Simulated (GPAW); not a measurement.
# Optical spectrum of Ga2O3, level by level

How far do the settings move the optical read-outs of Ga2O3?

Calculated with GPAW 26.7.0; DFT, PBE, plane-wave PAW (GPAW data sets), scalar-relativistic, RPA, optical limit.

### Step 1. Set-up

Symmetry: C2/m, No. 12, monoclinic system. Conventional cell: a = 12.214 Å, b = 3.037 Å, c = 5.798 Å, α = 90.00°, β = 103.83°, γ = 90.00°. Ga has 6 O at 1.94 to 2.07 Å nearest. Nearest to Ga lie 4 O at 1.83 to 1.86 Å. Nearest to O lie 3 Ga at 1.83 to 1.94 Å. O has 4 Ga at 1.86 to 2.07 Å nearest. Nearest to O lie 3 Ga at 1.83 to 1.94 Å. Farther neighbours and most contacts between anions are not listed.

### Step 2. Ground state

First the ground state: is it a metal or has it a gap?

This step: DFT, PBE, plane-wave PAW (GPAW data sets), scalar-relativistic, ground state (GPAW 26.7.0).

File gs.py:

```python
from ase import Atoms
from ase.dft.bandgap import bandgap
from gpaw import GPAW, PW, FermiDirac

atoms = Atoms(['Ga', 'Ga', 'Ga', 'Ga', 'O', 'O', 'O', 'O', 'O', 'O'],
              cell=[[6.107000000000, -1.518550000000, 0.000000000000],
                    [6.107000000000, 1.518550000000, 0.000000000000],
                    [-1.385988895900, 0.000000000000, 5.630008738000]],
              scaled_positions=[[0.341340000000, 0.341340000000, 0.685980000000],
                                [0.658660000000, 0.658660000000, 0.314020000000],
                                [0.909500000000, 0.909500000000, 0.205400000000],
                                [0.090500000000, 0.090500000000, 0.794600000000],
                                [0.504100000000, 0.504100000000, 0.743400000000],
                                [0.495900000000, 0.495900000000, 0.256600000000],
                                [0.826700000000, 0.826700000000, 0.436800000000],
                                [0.173300000000, 0.173300000000, 0.563200000000],
                                [0.835500000000, 0.835500000000, 0.890200000000],
                                [0.164500000000, 0.164500000000, 0.109800000000]],
              pbc=[True, True, True])
atoms.calc = GPAW(mode=PW(550), xc='PBE', kpts={'size': (8, 8, 4), 'gamma': True},
                  occupations=FermiDirac(0.05), maxiter=150, txt='gs.txt')
print('energy (eV)', atoms.get_potential_energy())
print('Fermi level (eV)', atoms.calc.get_fermi_level())
print('valence electrons', atoms.calc.get_number_of_electrons())
print('gap (eV)', bandgap(atoms.calc, output=None)[0])
print('direct gap (eV)', bandgap(atoms.calc, direct=True, output=None)[0])
atoms.calc.write('gs.gpw')
```

Run with:

```bash
> OMP_NUM_THREADS=1 python gs.py
```

Numbers of over 12 decimals in the logs are rounded to 6 here.

The log of the run:

```text
__  _  _
 | _ |_)|_||  |
 |__||  | ||/\| - 26.7.0

Versions:
  Python: 3.12.14
  ASE:    3.29.0
  Numpy:  2.5.5
  Scipy:  1.18.1
  Libxc:  7.0.0

Input parameters:
  mode=PW(ecut=550.0),
  kpts=MonkhorstPack(size=(8, 8, 4), gamma=True),
  maxiter=150,
  occupations=Occupations(name='fermi-dirac', width=0.05, fixmagmom=False),
  xc=XC(name='PBE')

Diagonalizing LCAO Hamiltonian
Converting LCAO to pw mode

[...]
|         31 |        14.509 |     0.000 |
|         32 |        16.313 |     0.000 |

Gap: 2.418 eV
Transition (v -> c):
  (s=0, k=77, n=23, [0.50, 0.50, 0.50]) -> (s=0, k=0, n=24, [0.00, 0.00, 0.00])
Direct/indirect transitions are different
Direct gap: 2.448 eV
Transition at: (s=0, k=0, n=23, [0.00, 0.00, 0.00])

--- standard output ---
energy (eV) -59.227774
Fermi level (eV) 6.435715
valence electrons 48.0
gap (eV) 2.418350
direct gap (eV) 2.447973
[key lines of the parts left out:]
Converged in 10 steps
Free energy:     -59.227774
dipole moment: (-0.000310, 0.000000, -0.000161)  # |e|*Ang
```

Run time: 4.2 min. Hardware: 1 thread of Arm Neoverse V1, shared host; peak memory 0.38 GiB.

Read-outs, printed or worked out from the files:

| Item | Value |
| --- | --- |
| energy | -59.2278 eV |
| Fermi energy | 6.436 eV |
| gap on the k-mesh | 2.418 eV |
| direct gap on the mesh | 2.448 eV |
| electrons | 48 |

There is a gap, 2.42 eV on this mesh (points off the mesh can give less), so no carriers' term is needed.

### Step 3. Bands for the response

At the fixed density, many empty bands are solved on the mesh of the response, since the spectrum sums over them.

This step: DFT, PBE, plane-wave PAW (GPAW data sets), scalar-relativistic, bands at fixed density (GPAW 26.7.0).

File nscf.py:

```python
from ase.dft.bandgap import bandgap
from gpaw import GPAW, FermiDirac

calc = GPAW('gs.gpw').fixed_density(kpts={'size': (9, 9, 5), 'gamma': True}, nbands=69, convergence={'bands': 63},
                                    occupations=FermiDirac(0.001), txt='nscf.txt')
print('gap (eV)', bandgap(calc, output=None)[0])
print('direct gap (eV)', bandgap(calc, direct=True, output=None)[0])
print('top band over the Fermi level (eV)', min(calc.get_eigenvalues(kpt=k)[62] for k in range(len(calc.get_ibz_k_points()))) - calc.get_fermi_level())
calc.write('full.gpw', mode='all')
```

Run with:

```bash
> OMP_NUM_THREADS=1 python nscf.py
```

The log of the run:

```text
Diagonalizing LCAO Hamiltonian
Converting LCAO to pw mode
convergence criteria:
- Maximum integral of absolute [eigenst]ate change: 4e-08 eV^2 / valence electron
maximum number of iterations: 150

SCF iterations
|iter     |      energy | eigst |  dens |
|iter:   1||             | +3.04 |       |
|iter:   2||             | +1.78 |       |
|iter:   3||             | +0.56 |       |
[...]
|iter:  14||             | -6.78 |       |
|iter:  15||             | -7.16 |       |
|iter:  16||             | -7.49c|       |
SCF steps: 16
  __  _  _
 | _ |_)|_||  |
 |__||  | ||/\| - 26.7.0

Versions:
  Python: 3.12.14
  ASE:    3.29.0
  Numpy:  2.5.5
  Scipy:  1.18.1
  Libxc:  7.0.0

Input parameters:
  mode=PW(ecut=550.0),
  convergence={'bands': 63},
  gpts=array([35, 35, 32]),
  kpts=MonkhorstPack(size=(9, 9, 5), gamma=True),
  maxiter=150,
  nbands=69,
  occupations=Occupations(name='fermi-dirac', width=0.001, fixmagmom=False),
  parallel={},
  xc=XC(name='PBE')

--- standard output ---
gap (eV) 2.421117
direct gap (eV) 2.447973
top band over the Fermi level (eV) 23.102223
```

The job ended after 17 min (1 thread; peak memory 0.75 GiB).

Numbers from this step:

- gap on the k-mesh: 2.421 eV

### Step 4. Dielectric function, RPA

Transitions between filled and empty bands, summed over the zone, give the optical response, so mesh, band count and broadening shape it.

The induced potential is part of this response.

This step: DFT, PBE, plane-wave PAW (GPAW data sets), scalar-relativistic, RPA, optical limit (GPAW 26.7.0).

File df.py:

```python
from gpaw.response.df import DielectricFunction

df = DielectricFunction('full.gpw', frequencies={'type': 'nonlinear', 'domega0': 0.03, 'omega2': 8},
                        ecut=50,
                        eta=0.12,
                        nbands=63,
                        txt='df.txt')
for direction in ['x', 'y', 'z']:
    df.get_dielectric_function(xc='RPA', direction=direction, filename=f'df_{direction}.csv')
```

Run with:

```bash
> OMP_NUM_THREADS=1 python df.py
```

The log of the run:

```text
Using integrator: PointIntegrator
NonLinearFrequencyDescriptor(from 0.000 to 45.517 eV, 453 points)
Nonperiodic BCs:  [False False False]
Using integrator: PointIntegrator
NonLinearFrequencyDescriptor(from 0.000 to 45.517 eV, 453 points)
Nonperiodic BCs:  [False False False]

Calculating chi0 body with:
    Ground state adapter containing:
    Number of spins: 1
    Number of kpoints: 405
    Number of irreducible kpoints: 115
    Number of completely occupied states: 24
    Number of partially occupied states: 24

    Linear response parametrization:
    q_c: [0.0, 0.0, 0.0]
[...]
Calculating chi0 optical extensions with:
    Ground state adapter containing:
    Number of spins: 1
    Number of kpoints: 405
    Number of irreducible kpoints: 115
    Number of completely occupied states: 24
    Number of partially occupied states: 24

    Linear response parametrization:
    Number of frequency points: 453
    Planewave cutoff: 50.0
    Number of bands: 63
    Number of planewaves: 83
    Broadening (eta): 0.12
Integrating chi0 head and wings.

Symmetries of q_c:
    Direct symmetries (Uq -> q): 4
    Indirect symmetries (TUq -> q): 0
In total 4 allowed symmetries.

115 groups of equivalent kpoints. 71.604938% reduction.

Integral kind: spectral function wings
```

Wall time 3.3 min (1 thread); peak memory 0.43 GiB.

Read-outs, printed or worked out from the files:

* electronic dielectric constant ε∞, mean over x, y and z (by symmetry where fewer were run): 3.775

Sum at mesh points, not converged in k; values under the direct gap are tails of Lorentzian lines. Im ε against photon energy; read off at these points:

| photon energy (eV) | E ∥ x | E ∥ y | E ∥ z |
| --- | --- | --- | --- |
| 0.00 | 0 | 0 | 0 |
| 0.50 | 0.00678 | 0.00571 | 0.00765 |
| 1.00 | 0.0147 | 0.0120 | 0.0169 |
| 1.50 | 0.0261 | 0.0200 | 0.0314 |
| 2.00 | 0.0493 | 0.0315 | 0.0702 |
| 2.50 | 0.185 | 0.0532 | 0.445 |
| 3.00 | 0.466 | 0.151 | 0.470 |
| 3.50 | 1.19 | 0.568 | 0.856 |
| 3.89 | 1.33 | 0.904 | 1.26 |
| 4.00 | 1.22 | 0.865 | 1.14 |
| 4.50 | 1.08 | 1.16 | 1.48 |
| 5.00 | 1.63 | 1.67 | 1.53 |
| 5.12 | 1.70 | 1.70 | 1.47 |
| 5.50 | 1.44 | 1.72 | 1.51 |
| 6.00 | 1.71 | 1.89 | 1.74 |
| 6.50 | 2.05 | 2.25 | 2.16 |
| 6.93 | 2.79 | 2.29 | 3.12 |
| 7.00 | 2.73 | 2.34 | 3.14 |
| 7.44 | 2.95 | 2.63 | 4.44 |
| 7.50 | 2.89 | 2.67 | 4.52 |
| 8.00 | 2.71 | 3.18 | 3.52 |
| 8.50 | 3.15 | 3.45 | 2.97 |
| 8.89 | 3.30 | 3.93 | 3.05 |
| 9.00 | 3.25 | 3.96 | 3.03 |
| 9.50 | 3.23 | 4.30 | 3.27 |
| 10.00 | 3.14 | 4.36 | 3.21 |
| 10.50 | 3.04 | 5.04 | 3.06 |
| 11.00 | 2.82 | 3.72 | 2.47 |
| 11.50 | 2.60 | 2.90 | 2.59 |
| 12.00 | 2.41 | 2.84 | 2.47 |
| 12.50 | 2.57 | 3.37 | 2.56 |
| 13.00 | 2.53 | 2.91 | 2.57 |
| 13.50 | 2.55 | 2.74 | 2.71 |

The Im ε (E ∥ x) has its highest peak at 8.89 eV. 

### Step 5. Scissors of 2 eV

The gap is opened by hand; the transitions move up and the static response falls.

Edit df.py of step 4 so:

```diff
@@ -6,2 +6,3 @@
                         nbands=63,
+                        eshift=2,
                         txt='df.txt')
```

Run with:

```bash
> OMP_NUM_THREADS=1 python df.py
```

The log of the run:

```text
Using integrator: PointIntegrator
NonLinearFrequencyDescriptor(from 0.000 to 45.517 eV, 453 points)
Nonperiodic BCs:  [False False False]
Using integrator: PointIntegrator
NonLinearFrequencyDescriptor(from 0.000 to 45.517 eV, 453 points)
Nonperiodic BCs:  [False False False]

Calculating chi0 body with:
    Ground state adapter containing:
    Number of spins: 1
    Number of kpoints: 405
    Number of irreducible kpoints: 115
    Number of completely occupied states: 24
    Number of partially occupied states: 24

    Linear response parametrization:
    q_c: [0.0, 0.0, 0.0]
[...]
Calculating chi0 optical extensions with:
    Ground state adapter containing:
    Number of spins: 1
    Number of kpoints: 405
    Number of irreducible kpoints: 115
    Number of completely occupied states: 24
    Number of partially occupied states: 24

    Linear response parametrization:
    Number of frequency points: 453
    Planewave cutoff: 50.0
    Number of bands: 63
    Number of planewaves: 83
    Broadening (eta): 0.12
Integrating chi0 head and wings.

Symmetries of q_c:
    Direct symmetries (Uq -> q): 4
    Indirect symmetries (TUq -> q): 0
In total 4 allowed symmetries.

115 groups of equivalent kpoints. 71.604938% reduction.

Integral kind: spectral function wings
```

Elapsed: 3.1 min, on 1 thread; peak memory 0.43 GiB.

Read-outs, printed or worked out from the files:

```
electronic dielectric constant ε∞, mean over x, y and z (by symmetry where fewer were run) : 3.256
```

The runs together, line E ∥ x. Im ε, E ∥ x against photon energy; read off at these points:

| photon energy (eV) | base run | scissors of 2 eV |
| --- | --- | --- |
| 0.00 | 0 | 0 |
| 0.50 | 0.00678 | 0.00259 |
| 1.00 | 0.0147 | 0.00532 |
| 1.50 | 0.0261 | 0.00836 |
| 2.00 | 0.0493 | 0.0119 |
| 2.50 | 0.185 | 0.0165 |
| 3.00 | 0.466 | 0.0228 |
| 3.50 | 1.19 | 0.0330 |
| 3.89 | 1.33 | 0.0480 |
| 4.00 | 1.22 | 0.0552 |
| 4.50 | 1.08 | 0.191 |
| 5.00 | 1.63 | 0.470 |
| 5.12 | 1.70 | 0.609 |
| 5.50 | 1.44 | 1.18 |
| 6.00 | 1.71 | 1.23 |
| 6.50 | 2.05 | 1.08 |
| 6.93 | 2.79 | 1.48 |
| 7.00 | 2.73 | 1.63 |
| 7.44 | 2.95 | 1.41 |
| 7.50 | 2.89 | 1.44 |
| 8.00 | 2.71 | 1.71 |
| 8.50 | 3.15 | 2.05 |
| 8.89 | 3.30 | 2.76 |
| 9.00 | 3.25 | 2.73 |
| 9.50 | 3.23 | 2.89 |
| 10.00 | 3.14 | 2.71 |
| 10.50 | 3.04 | 3.15 |
| 10.88 | 2.82 | 3.31 |
| 11.00 | 2.82 | 3.26 |
| 11.50 | 2.60 | 3.24 |
| 12.00 | 2.41 | 3.15 |
| 12.50 | 2.57 | 3.05 |
| 13.00 | 2.53 | 2.84 |
| 13.50 | 2.55 | 2.61 |

ε∞ goes from 3.78 to 3.26, at about the same cost with the bands' step included (this step alone took 3.1 min, against 3.3 min).

### Step 6. Scissors of 3 eV

A scissors shift moves all empty bands up rigidly, as a cheap stand-in for the quasiparticle correction.

Edit df.py of step 5 so:

```diff
@@ -6,3 +6,3 @@
                         nbands=63,
-                        eshift=2,
+                        eshift=3,
                         txt='df.txt')
```

Run with:

```bash
> OMP_NUM_THREADS=1 python df.py
```

The log of the run:

```text
Using integrator: PointIntegrator
NonLinearFrequencyDescriptor(from 0.000 to 45.517 eV, 453 points)
Nonperiodic BCs:  [False False False]
Using integrator: PointIntegrator
NonLinearFrequencyDescriptor(from 0.000 to 45.517 eV, 453 points)
Nonperiodic BCs:  [False False False]

Calculating chi0 body with:
    Ground state adapter containing:
    Number of spins: 1
    Number of kpoints: 405
    Number of irreducible kpoints: 115
    Number of completely occupied states: 24
    Number of partially occupied states: 24

    Linear response parametrization:
    q_c: [0.0, 0.0, 0.0]
[...]
Calculating chi0 optical extensions with:
    Ground state adapter containing:
    Number of spins: 1
    Number of kpoints: 405
    Number of irreducible kpoints: 115
    Number of completely occupied states: 24
    Number of partially occupied states: 24

    Linear response parametrization:
    Number of frequency points: 453
    Planewave cutoff: 50.0
    Number of bands: 63
    Number of planewaves: 83
    Broadening (eta): 0.12
Integrating chi0 head and wings.

Symmetries of q_c:
    Direct symmetries (Uq -> q): 4
    Indirect symmetries (TUq -> q): 0
In total 4 allowed symmetries.

115 groups of equivalent kpoints. 71.604938% reduction.

Integral kind: spectral function wings
```

It took 3.2 min on 1 thread; peak memory 0.43 GiB.

Numbers from this step:

| Quantity | Value |
| --- | --- |
| electronic dielectric constant ε∞, mean over x, y and z (by symmetry where fewer were run) | 3.072 |

The runs together, line E ∥ x. Table of Im ε, E ∥ x by photon energy; read off at these points:

| photon energy (eV) | base run | scissors of 3 eV |
| --- | --- | --- |
| 0.00 | 0 | 0 |
| 0.50 | 0.00678 | 0.00184 |
| 1.00 | 0.0147 | 0.00374 |
| 1.50 | 0.0261 | 0.00579 |
| 2.00 | 0.0493 | 0.00809 |
| 2.50 | 0.185 | 0.0108 |
| 3.00 | 0.466 | 0.0141 |
| 3.50 | 1.19 | 0.0184 |
| 3.89 | 1.33 | 0.0229 |
| 4.00 | 1.22 | 0.0245 |
| 4.50 | 1.08 | 0.0345 |
| 5.00 | 1.63 | 0.0565 |
| 5.12 | 1.70 | 0.0676 |
| 5.50 | 1.44 | 0.192 |
| 6.00 | 1.71 | 0.472 |
| 6.50 | 2.05 | 1.20 |
| 6.93 | 2.79 | 1.33 |
| 7.00 | 2.73 | 1.23 |
| 7.44 | 2.95 | 1.02 |
| 7.50 | 2.89 | 1.08 |
| 8.00 | 2.71 | 1.63 |
| 8.50 | 3.15 | 1.44 |
| 8.89 | 3.30 | 1.68 |
| 9.00 | 3.25 | 1.71 |
| 9.50 | 3.23 | 2.05 |
| 10.00 | 3.14 | 2.73 |
| 10.50 | 3.04 | 2.89 |
| 11.00 | 2.82 | 2.71 |
| 11.50 | 2.60 | 3.16 |
| 11.87 | 2.46 | 3.31 |
| 12.00 | 2.41 | 3.26 |
| 12.50 | 2.57 | 3.24 |
| 13.00 | 2.53 | 3.16 |
| 13.50 | 2.55 | 3.06 |

ε∞ goes from 3.78 to 3.07, at about the same cost with the bands' step included (this step alone took 3.2 min, against 3.3 min).

### Step 7. ALDA kernel

ALDA on top of RPA lets exchange and correlation respond too.

This step: DFT, PBE, plane-wave PAW (GPAW data sets), scalar-relativistic, linear-response TDDFT with the ALDA kernel, optical limit (GPAW 26.7.0).

File df.py:

```python
from gpaw.response.df import DielectricFunction

df = DielectricFunction('full.gpw', frequencies={'type': 'nonlinear', 'domega0': 0.03, 'omega2': 8},
                        ecut=50,
                        eta=0.12,
                        nbands=63,
                        txt='df.txt')
for direction in ['x', 'y', 'z']:
    df.get_dielectric_function(xc='ALDA', direction=direction, filename=f'df_{direction}.csv')
```

Run with:

```bash
> OMP_NUM_THREADS=1 python df.py
```

The log of the run:

```text
Using integrator: PointIntegrator
NonLinearFrequencyDescriptor(from 0.000 to 45.517 eV, 453 points)
Nonperiodic BCs:  [False False False]
Using integrator: PointIntegrator
NonLinearFrequencyDescriptor(from 0.000 to 45.517 eV, 453 points)
Nonperiodic BCs:  [False False False]

Calculating chi0 body with:
    Ground state adapter containing:
    Number of spins: 1
    Number of kpoints: 405
    Number of irreducible kpoints: 115
    Number of completely occupied states: 24
    Number of partially occupied states: 24

    Linear response parametrization:
    q_c: [0.0, 0.0, 0.0]
[...]
Calculating chi0 optical extensions with:
    Ground state adapter containing:
    Number of spins: 1
    Number of kpoints: 405
    Number of irreducible kpoints: 115
    Number of completely occupied states: 24
    Number of partially occupied states: 24

    Linear response parametrization:
    Number of frequency points: 453
    Planewave cutoff: 50.0
    Number of bands: 63
    Number of planewaves: 83
    Broadening (eta): 0.12
Integrating chi0 head and wings.

Symmetries of q_c:
    Direct symmetries (Uq -> q): 4
    Indirect symmetries (TUq -> q): 0
In total 4 allowed symmetries.

115 groups of equivalent kpoints. 71.604938% reduction.

Integral kind: spectral function wings
```

It took 3.8 min on 1 thread; peak memory 0.88 GiB.

Numbers from this step:

| Item | Value |
| --- | --- |
| electronic dielectric constant ε∞, mean over x, y and z (by symmetry where fewer were run) | 3.813 |

The runs together, line E ∥ x. Im ε, E ∥ x against photon energy; read off at these points:

| photon energy (eV) | base run | ALDA kernel |
| --- | --- | --- |
| 0.00 | 0 | 0 |
| 0.50 | 0.00678 | 0.00682 |
| 1.00 | 0.0147 | 0.0148 |
| 1.50 | 0.0261 | 0.0263 |
| 2.00 | 0.0493 | 0.0495 |
| 2.50 | 0.185 | 0.186 |
| 3.00 | 0.466 | 0.468 |
| 3.50 | 1.19 | 1.19 |
| 3.89 | 1.33 | 1.33 |
| 4.00 | 1.22 | 1.22 |
| 4.50 | 1.08 | 1.08 |
| 5.00 | 1.63 | 1.63 |
| 5.12 | 1.70 | 1.70 |
| 5.50 | 1.44 | 1.43 |
| 6.00 | 1.71 | 1.71 |
| 6.50 | 2.05 | 2.05 |
| 6.93 | 2.79 | 2.79 |
| 7.00 | 2.73 | 2.73 |
| 7.44 | 2.95 | 2.93 |
| 7.50 | 2.89 | 2.87 |
| 8.00 | 2.71 | 2.75 |
| 8.50 | 3.15 | 3.22 |
| 8.89 | 3.30 | 3.42 |
| 9.00 | 3.25 | 3.38 |
| 9.28 | 3.29 | 3.44 |
| 9.50 | 3.23 | 3.38 |
| 10.00 | 3.14 | 3.24 |
| 10.50 | 3.04 | 3.14 |
| 11.00 | 2.82 | 2.91 |
| 11.50 | 2.60 | 2.65 |
| 12.00 | 2.41 | 2.51 |
| 12.50 | 2.57 | 2.67 |
| 13.00 | 2.53 | 2.66 |
| 13.50 | 2.55 | 2.75 |

ε∞ goes from 3.78 to 3.81, at about the same cost with the bands' step included (this step alone took 3.8 min, against 3.3 min).

[end of part 1 of 2]

[Machine, clock and banner lines and Python warnings are left out of the logs.]

[Logs are printed without paths, hosts, clocks, repeated set-up lines and the standing remarks that a program may print on its own settings, such as how far it seeks lower states.]

[Hosts, paths, dates, database ids (printed as entryN), source tags and the programs' standing remarks are cut or masked in the printed files.]
